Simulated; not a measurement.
# Monolayer EuBrO: surface electronic structure, part 3 of 4

Aim: the bands that angle-resolved photoemission would see on monolayer EuBrO, and the vacuum level. Spin–orbit coupling is left out of the bands unless a step names it.

DFT, LDA+U, plane-wave PAW, default files, scalar-relativistic.

So far, gap on the k-mesh (eV): step 3 (relaxing the atoms) 0.998.

### Step 4. Bands by layer

The main run: bands along the zone's path, the projected DOS and the planar potential.

input.yaml

```yaml
crystal:
  lattice:
    - [3.924, 0.0, 0.0]
    - [0.0, 3.924, 0.0]
    - [0.0, 0.0, 20.4502]
  atoms:
    - { symbol: Br, position: [0.5, 0.0, 0.6302850602] }
    - { symbol: Eu, position: [0.0, 0.5, 0.5549945376], spin: 7.0 }
    - { symbol: O, position: [0.5, 0.5, 0.5] }
    - { symbol: O, position: [0.0, 0.0, 0.5] }
    - { symbol: Eu, position: [0.5, 0.0, 0.4450054624], spin: 7.0 }
    - { symbol: Br, position: [0.0, 0.5, 0.3697149398] }
magnetization:
  spin_polarized: true
kpoints:
  mp_grid: { grid: [8, 8, 1] }
scf:
  occupations: { method: fermi_dirac, width: 0.02 }
  n_extra_bands: 9
hamiltonian:
  xc: lda
  pseudopotentials: { kind: paw }
  hubbard: [{ species: Eu, l: f, u_eff: 6 }]
output:
  forces: true
  write_potential: true
  volumetric_format: []
  efg: { contact_densities: true }
  dos:
    projected: true
    de: 0.05
    e_range: [-30, 12]
    method: { smearing: { sigma: 0.12, scheme: gaussian } }
  eigenstates:
    kpoints:
      - [0.5, 0.5, 0.0]
      - [0.475, 0.475, 0.0]
      - [0.45, 0.45, 0.0]
      - [0.425, 0.425, 0.0]
      - [0.4, 0.4, 0.0]
      - [0.375, 0.375, 0.0]
      # [... 40 more points ...]
      - [0.5, 0.42857143, 0.0]
      - [0.5, 0.46428571, 0.0]
    e_range: [-8.0, 6.0]
    unfold:
      supercell_matrix: [[1, 0, 0], [0, 1, 0], [0, 0, 1]]
      layers:
        axis: 3
        edges: [0.174117, 0.449272, 0.449372, 0.550627, 0.550727, 0.825882]
```

Launch:

```console
$ dft run input.yaml --threads 4 --pin off --max-ram 12288MiB --backend cpu --events-out ev --progress --plain --runs-dir out
```

Numbers of over 12 decimals in the logs are rounded to 6 here.

Log:

```text
[...]
Crystal: 6 atoms, lattice volume = 314.888 Å³
Basis set: ecut = 420 eV, 6213 PW (Γ)
Bands: 48, of which v1, the nominal top of the filled ones, is band 30 counted from 1 (29 counted from 0)
Symmetry: 16 space group operations
[...]
k-points: 15 of 64
[...]
SCF iter   1: F=—  HF=-23640.368474 eV  |F-HF|=—  |Δ(HF+E_count)|=         —  Δρ=4.02e-2 (↑3.98e-2 ↓4.02e-2)  dr2=3.13e1  dr2_m=8.74e-1  M=12.372 μB ∫|m|=14.115 μB  β_m=0.30  ethr=3.10e-3  ⟨swp⟩=8.1  Hψ=7016  notcnv=0  defer=54
[...]
SCF iter  18: F=—  HF=-23637.520375 eV  |F-HF|=—  |Δ(HF+E_count)|=   1.38e-4  Δρ=2.17e-4 (↑2.17e-4 ↓6.70e-5)  dr2=1.16e-4  dr2_m=5.22e-5  M=12.000 μB ∫|m|=12.288 μB  β_m=0.73  ethr=1.77e-7  ⟨swp⟩=2.6  Hψ=2845  notcnv=0
Bands: 39, of which v1, the nominal top of the filled ones, is band 30 counted from 1 (29 counted from 0)
[...]
SCF iter   1: F=—  HF=-23637.678840 eV  |F-HF|=—  |Δ(HF+E_count)|=         —  Δρ=1.12e-2 (↑1.12e-2 ↓2.52e-4)  dr2=6.85e-2  dr2_m=9.47e-2  M=12.000 μB ∫|m|=12.353 μB  ethr=1.67e-6  ⟨swp⟩=14.2  Hψ=9666  notcnv=0  defer=11
[...]
SCF iter  10: F=-23637.686855 eV  HF=-23637.686855 eV  |F-HF|=1.46e-11  |Δ(HF+E_count)|=  4.51e-10  Δρ=1.70e-7 (↑1.70e-7 ↓6.79e-8)  dr2=7.86e-11  dr2_m=3.13e-11  M=12.000 μB ∫|m|=12.347 μB  ethr=4.02e-12  ⟨swp⟩=8.0  Hψ=8459  notcnv=0
SCF 1 converged in 10 iterations: F = -23637.686855 eV  dr2 = 7.86e-11
[...]
SCF converged after 28 iterations (18 of them in the search for the orbital order of the open f shells)
an eigenvalue changed by more than its tolerance at an iteration that met the thresholds in force, so the SCF went on 1 time: the last check found none over its tolerance
Magnetization: 12.0000 μB (36.0000 up, 24.0000 down)
Absolute magnetization: 12.3465 μB (∫|ρ↑−ρ↓|, with the PAW one-centre terms)
[...]
Per-site moments (μB) at R_I (Å): [(-0.018489, 1.308970), (5.852283, 0.932859), (-0.062452, 0.932859), (-0.062452, 0.932859), (5.852283, 0.932859), (-0.018489, 1.308970)]
Free energy (F): -23637.686855 eV
[...]
Internal energy: -23637.686855 eV  (E = F + TS)
E sigma→0 (E₀):  -23637.686855 eV
Fermi energy:    -1.077845 eV
[...]
--- Forces (eV/Å), atoms counted from 1 ---
  atom   1  Br     0.00000000     0.00000000     0.10375010
  atom   2  Eu     0.00000000     0.00000000     0.04631468
  atom   3  O     -0.00000000     0.00000000    -0.00000000
  atom   4  O      0.00000000     0.00000000     0.00000000
  atom   5  Eu     0.00000000     0.00000000    -0.04631468
  atom   6  Br    -0.00000000     0.00000000    -0.10375010
  max |Σ_I F_I| component: 2.83e-27 eV/Å
[...]
atom   1  Br V_zz =   -11.114309   η = 0.0000   by run symmetry: allowed
[...]
atom   2  Eu V_zz =   +16.988472   η = 0.0000   by run symmetry: allowed
[...]
atom   3  O  V_zz =    -0.615248   η = 0.0000   by run symmetry: allowed
[...]
atom   4  O  V_zz =    -0.615248   η = 0.0000   by run symmetry: allowed
[...]
atom   5  Eu V_zz =   +16.988472   η = 0.0000   by run symmetry: allowed
[...]
atom   6  Br V_zz =   -11.114309   η = 0.0000   by run symmetry: allowed
[...]
--- Band table (eV; the first three rows and the last of 30) ---
  k-point 0 ↑: bands = [... 26 lower, -4.4055, -4.3312, -2.7843, -2.6893, -2.6893, -2.1273, -2.1273, -1.6862, ... 5 higher]
  k-point 1 ↑: bands = [... 26 lower, -4.3491, -4.3020, -2.9109, -2.8220, -2.5458, -2.5108, -2.1489, -1.8390, ... 5 higher]
  k-point 2 ↑: bands = [... 26 lower, -4.2428, -4.1529, -3.1588, -3.0824, -3.0768, -2.7748, -2.1679, -1.8729, ... 5 higher]
  k-point 14 ↓: bands = [... 26 lower, 3.7934, 3.7934, 4.0107, 4.0107, 4.2042, 4.2042, 4.2417, 4.2417, ... 5 higher]
Occupation matrices written to <dir>
```

Run time: 72 s. Hardware: 4 threads of Arm Neoverse V1, shared host; peak memory 1.3 GiB; 4.4 min of CPU time.

Numbers from this step:

| Quantity | Value |
| --- | --- |
| free energy | -23637.6869 eV |
| Fermi energy | -1.078 eV |
| site moments | -0.01849, 5.852, -0.06245, -0.06245, 5.852, -0.01849 μB |
| gap on the k-mesh | 0.9982 eV |
| zero of energy | valence-band maximum |
| ionisation potential, upper face | 7.34 eV |
| ionisation potential, lower face | 7.34 eV |

A(k,E), total, spin up over k along the path and E. Zero: valence-band maximum.

Ten even steps from '_' (0.0 eV⁻¹) to '@' (12.1 eV⁻¹), each cell a mean:
```
____________________________________________________________
____________________________________________________________
____________________________________________________________
____________________________________________________________
____________________________________________________________
::::::::....____________________________________....::::::::
________......::::::::::::::::::::::::::::::::::....________
____________________________________________________________
........::::::::::----==--==----------::....________........
====------::::::::----------::::::::::==++++**++++====--====
::::::::----==++====--------====--..........::::----::::::::
::::::::::::..........________..::----..____..::::------::::
======--====--::__________________..::======::....::::--====
______......::--==--------------======------====::..________
::::::..............................____________..::::::::::
______________________......________________________________
@@@@@@@@@@@@@@@@@@@@@@@@@@@@@@@@@@@@@@@@@@@@@@@@@@@@@@@@@@@@
############**************************************##########
____________________________________________________________
____________________________________________________________
____________________________________________________________
____________________________________________________________
```
Columns: k along the path (Å⁻¹) from 0 to 2.73; rows upwards: E (eV) from -7.20 to 4.35.

A(k,E), total, spin dn over k along the path and E. Zero: valence-band maximum.

Ten even steps from '0' (0.0 eV⁻¹) to '9' (6.5 eV⁻¹), each cell a mean:
```
000000000001110000000000000000
000000000000000000000000000000
000000000000000000000000000000
000000000000000000000000000000
000000000000000000000000000000
000000000000000000000000000000
000000000000000000000000000000
000000000000000000000000000000
111112334567776555421100001111
667666555665555555689999765666
877777898755555543344555899888
445543211233234466421024556644
766677553110001113689853345567
000123556777777777766686310000
444322222221112221000002444554
000000000001110000000000000000
000000000000000000000000000000
000000000000000000000000000000
000000000000000000000000000000
000000000000000000000000000000
000000000000000000000000000000
000000000000000000000000000000
```
Columns: k along the path (Å⁻¹) from 0 to 2.73; rows upwards: E (eV) from -7.20 to 4.35.

A(k,E), top over k along the path and E. Zero: valence-band maximum.

Ten even steps from '_' (0.0 eV⁻¹) to '@' (5.4 eV⁻¹), each cell a mean:
```
________________________..__________________________________
____________________________________________________________
____________________________________________________________
____________________________________________________________
____________________________________________________________
..........________________________________________..........
__________........................................__________
____________________________________________________________
......::::::::::--==++++**++++==++++==--::....____..........
======----------==++********++======++##@@@@@@@@##++========
....::--==**##@@@@##++++++++**##++::::::::::::--====--::....
----======--::................::==++--..____..::--==++++----
@@%%**++==--::..__________________..::------::....--==++%%@@
______......::::::................::----======--::..________
..............__........__........____________..::::::::....
______________________......________________________________
**********########################################**********
============================================================
____________________________________________________________
____________________________________________________________
____________________________________________________________
____________________________________________________________
```
Columns: k along the path (Å⁻¹) from 0 to 2.73; rows upwards: E (eV) from -7.20 to 4.35.

A(k,E), middle over k along the path and E. Zero: valence-band maximum.

Ten even steps from '_' (0.0 eV⁻¹) to '@' (8.1 eV⁻¹), each cell a mean:
```
____________________________________________________________
____________________________________________________________
____________________________________________________________
____________________________________________________________
____________________________________________________________
..........________________________________________..........
__________........................................__________
____________________________________________________________
____........::::----========--------::..______________..____
++++++++====----::::..______........::--------========++++++
%%##**++==--::::::::::------::::......::----====++****####%%
::::::::..______..::..........::------..____::====--::::::::
....::--++****==::....________....--++%%@@@@++::------::....
____..::----++##%%%%@@@@@@@@@@@@%%%%##**==++##**--..________
++++==--::::::::::::::::..::::::::..__________..--====++++++
____________________..........______________________________
==++++++++++++++++++++++++++++++++++++++++++++++++++++++++==
==================------------------========================
____________________________________________________________
____________________________________________________________
____________________________________________________________
____________________________________________________________
```
Columns: k along the path (Å⁻¹) from 0 to 2.73; rows upwards: E (eV) from -7.20 to 4.35.

Peaks of A(k,E) at the labelled points: for each region the eleven nearest the zero at most, each over 6 % of that point's highest, and the highest may be left out; weight and spread sum the levels within three half widths or 0.3 eV, so near peaks share levels. Peaks of the spectral function, the first 40 of 82 rows:

| point | weight on | E (eV) | A (1/eV) | weight near the peak | rms spread of levels (eV) |
| --- | --- | --- | --- | --- | --- |
| M | total | -4.8 | 17.8 | 6 | 0.084 |
| M | total | -4.62 | 13.02 | 10 | 0.184 |
| M | total | -4.36 | 18.87 | 8 | 0.123 |
| M | total | -3.22 | 13.67 | 4 | 0.036 |
| M | total | -2.04 | 24.14 | 8 | 0.058 |
| M | total | -1.38 | 10.67 | 4 | 0.076 |
| M | total | -1.24 | 10.88 | 4 | 0.076 |
| M | total | -0.92 | 9.925 | 4 | 0.144 |
| M | total | -0.62 | 11.7 | 6 | 0.102 |
| M | total | -0.48 | 13.37 | 6 | 0.102 |
| M | total | 1.34 | 8.037 | 2 | 0 |
| M | top | -4.8 | 4.945 | 1.738 | 0.085 |
| M | top | -4.62 | 4.055 | 2.982 | 0.183 |
| M | top | -4.36 | 6.151 | 2.6 | 0.125 |
| M | top | -3.2 | 2.038 | 0.563 | 0.035 |
| M | top | -2.04 | 11.24 | 3.771 | 0.058 |
| M | top | -0.92 | 1.057 | 0.375 | 0.144 |
| M | top | -0.48 | 4.724 | 1.797 | 0.078 |
| M | top | 1.34 | 2.217 | 0.552 | 0 |
| M | middle | -4.8 | 7.87 | 2.51 | 0.081 |
| M | middle | -4.62 | 4.879 | 4.011 | 0.183 |
| M | middle | -4.4 | 6.681 | 2.776 | 0.119 |
| M | middle | -3.22 | 9.645 | 2.871 | 0.036 |
| M | middle | -2.06 | 1.667 | 0.456 | 0.055 |
| M | middle | -1.38 | 9.375 | 3.765 | 0.076 |
| M | middle | -1.24 | 9.84 | 3.765 | 0.076 |
| M | middle | -0.92 | 7.805 | 3.248 | 0.144 |
| M | middle | -0.64 | 7.574 | 4.044 | 0.189 |
| M | middle | 1.34 | 3.582 | 0.891 | 0 |
| Γ | total | -4.6 | 28.71 | 12 | 0.119 |
| Γ | total | -4.36 | 15.59 | 10 | 0.114 |
| Γ | total | -3.56 | 7.53 | 2 | 0.031 |
| Γ | total | -2.74 | 17.42 | 6 | 0.06 |
| Γ | total | -1.38 | 10.82 | 6 | 0.115 |
| Γ | total | -1.2 | 11.67 | 6 | 0.115 |
| Γ | total | -1.14 | 11.88 | 6 | 0.115 |
| Γ | total | -0.56 | 16.85 | 4 | 0.008 |
| Γ | total | -0.08 | 17.22 | 6 | 0.069 |
| Γ | total | 1 | 8.206 | 2 | 0 |
| Γ | top | -4.6 | 8.718 | 3.7 | 0.121 |

The DOS has structure finer than the step of the table below, so its rows give means over 1 eV, whole bins alone (the curve runs from -22.3 to 4.07 eV). Peaks (eV: height): total -19.2: 14.5, -12.9: 14.9, -4.4: 22.2, -0.4: 13.5; Eu 4f -4.4: 21.8, 1.2: 5.71; Br 4p -0.4: 8.45; O 2p -2.6: 5.83, -1.0: 2.74, -0.4: 4.18; Eu 5d -14.7: 0.344, -12.9: 1.32, -2.6: 2.27.

DOS against E, zero at the valence-band maximum; means over each step; 7 of 10 lines; values in states/eV/cell:

| E (eV) | total | Eu 4f | Br 4p | O 2p | Eu 5d | Br 4s | Eu 6s |
| --- | --- | --- | --- | --- | --- | --- | --- |
| -21 | 0.262 | 4.9e-4 | 0.00114 | 8.7e-4 | 0.0110 | 2.3e-4 | 0.00487 |
| -20 | 1.98 | 0.00276 | 0.00618 | 0.0286 | 0.0675 | 0.00328 | 0.0301 |
| -19 | 5.49 | 0.00481 | 0.0140 | 0.0843 | 0.123 | 0.00720 | 0.0613 |
| -18 | 1.40 | 9.8e-4 | 0.00442 | 0.0509 | 0.0284 | 0.00404 | 0.00351 |
| -17 | 2.88 | 6.0e-4 | 0.00660 | 0.0596 | 0.0182 | 0.00574 | 0.00891 |
| -16 | 0.117 | 0.00194 | 2.0e-5 | 2.4e-4 | 0.0198 | 3.1e-5 | 2.4e-5 |
| -15 | 2.00 | 0.0225 | 9.1e-4 | 0.00538 | 0.220 | 0.0113 | 0.0844 |
| -14 | 1.87 | 0.0108 | 0.00133 | 0.00438 | 0.162 | 0.0238 | 0.0571 |
| -13 | 4.01 | 0.0102 | 0.00165 | 0.00160 | 0.351 | 3.39 | 0.133 |
| -12 | 2.4e-4 | 0 | 0 | 0 | 2.3e-5 | 2.0e-4 | 1.5e-6 |
| -11 | 0 | 0 | 0 | 0 | 0 | 0 | 0 |
| -10 | 0 | 0 | 0 | 0 | 0 | 0 | 0 |
| -9 | 0 | 0 | 0 | 0 | 0 | 0 | 0 |
| -8 | 0 | 0 | 0 | 0 | 0 | 0 | 0 |
| -7 | 0 | 0 | 0 | 0 | 0 | 0 | 0 |
| -6 | 0 | 0 | 0 | 0 | 0 | 0 | 0 |
| -5 | 7.04 | 6.76 | 0.0164 | 0.181 | 0.0340 | 0.00245 | 0.0103 |
| -4 | 5.05 | 4.86 | 0.0305 | 0.0774 | 0.0374 | 0.00613 | 0.00709 |
| -3 | 5.69 | 0.186 | 0.913 | 2.98 | 1.24 | 0.0454 | 0.172 |
| -2 | 5.77 | 0.147 | 2.25 | 2.26 | 0.822 | 0.0275 | 0.148 |
| -1 | 8.17 | 0.198 | 4.71 | 2.55 | 0.496 | 0.0146 | 0.0822 |
| 0 | 4.28 | 0.0798 | 2.70 | 1.35 | 0.0879 | 0.00542 | 0.00614 |
| 1 | 1.99 | 1.81 | 0.0217 | 0.0985 | 0.0337 | 2.5e-4 | 0.00297 |
| 2 | 0.0122 | 0.0105 | 7.6e-5 | 0.00121 | 3.1e-4 | 0 | 6.3e-6 |
| 3 | 0 | 0 | 0 | 0 | 0 | 0 | 0 |

[end of part 3 of 4]

[Logs are printed without paths, hosts, clocks, repeated set-up lines and the standing remarks that a program may print on its own settings, such as how far it seeks lower states.]

[Hosts, paths, dates, database ids (printed as entryN), source tags and the programs' standing remarks are cut or masked in the printed files.]

[Maps of the electrostatic potential energy from the program leave out the sawtooth potential of an applied field or a dipole correction, so their vacuum need not be flat; work functions include it.]
